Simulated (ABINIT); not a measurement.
CsI (Pm-3m), treated twice.

```
Cs I
1.0
     4.56670    0.00000    0.00000
     0.00000    4.56670    0.00000
     0.00000    0.00000    4.56670
Cs I
1 1
Direct
  0.00000 0.00000 0.00000
  0.50000 0.50000 0.50000
```

The cell and positions come from the Crystallography Open Database and are kept as given unless a step says otherwise. Spin-orbit coupling is left out unless a run names it.

The first (ABINIT, G0W0 on LDA, norm-conserving files, 2×2×2 mesh, 71 bands, screening to 106.1 eV, Godby-Needs plasmon pole) moved the gap on the mesh from 3.52 eV to 5.32 eV.

Question: What gap does the second give (ABINIT, evGW0 on LDA, norm-conserving files, 2×2×2 mesh, 71 bands, screening to 106.1 eV, Godby-Needs plasmon pole, carried to self-consistency)?

5.61 eV, that is +0.29 eV from the first. Updating the levels in G widens the gap a little.

The 2×2×2 mesh is coarse for this cell, which bears on the long-range parts of exchange and screening.

The many-body steps are scalar-relativistic: spin-orbit coupling is not in them.

Measured cost of this study's runs, whether or not they are used above (ABINIT, LDA, CsI, 2 atoms, cutoff 31 Ha), all on 4 MPI ranks of Arm Neoverse N1, shared host:

| run | k-mesh | bands | screening cutoff | frequencies | runs | wall time |
| --- | --- | --- | --- | --- | --- | --- |
| SCF | 4×4×4 | – | – | – | 1 | 16 s |
| states at fixed density | 2×2×2 | 77 | – | – | 1 | 25 s |
| screening | 2×2×2 | 71 | 3.9 Ha | plasmon pole | 1 | 8 s |
| G0W0 self-energy | 2×2×2 | 71 | 3.9 Ha | plasmon pole | 1 | 9.7 s |
| evGW0 self-energy, one cycle | 2×2×2 | 71 | 3.9 Ha | plasmon pole | 3 | 34 s each |

Each time is that of one step. Some steps read the files of earlier runs, which need not all be listed here.

[Paths, hosts, dates, memory and timing lines, banners, echoed tables and standing remarks are left out of the program output.]

[Logs are printed without paths, hosts, clocks, repeated set-up lines and the standing remarks that a program may print on its own settings, such as how far it seeks lower states.]

[Runs of the session that timed out or met a known fault of the program may be left out.]

[Hosts, paths, dates, database ids (printed as entryN), source tags and the programs' standing remarks are cut or masked in the printed files.]

[G0W0 gaps are taken among the corrected bands and points alone; a level outside them can change the order at an edge.]

[Where the unnamed code stands beside ABINIT at settings called matched, ABINIT's density can come from a denser mesh and the files from another edition; pairs whose starting gaps differed by over 0.03 eV were left out, so agreement reads better than it is.]
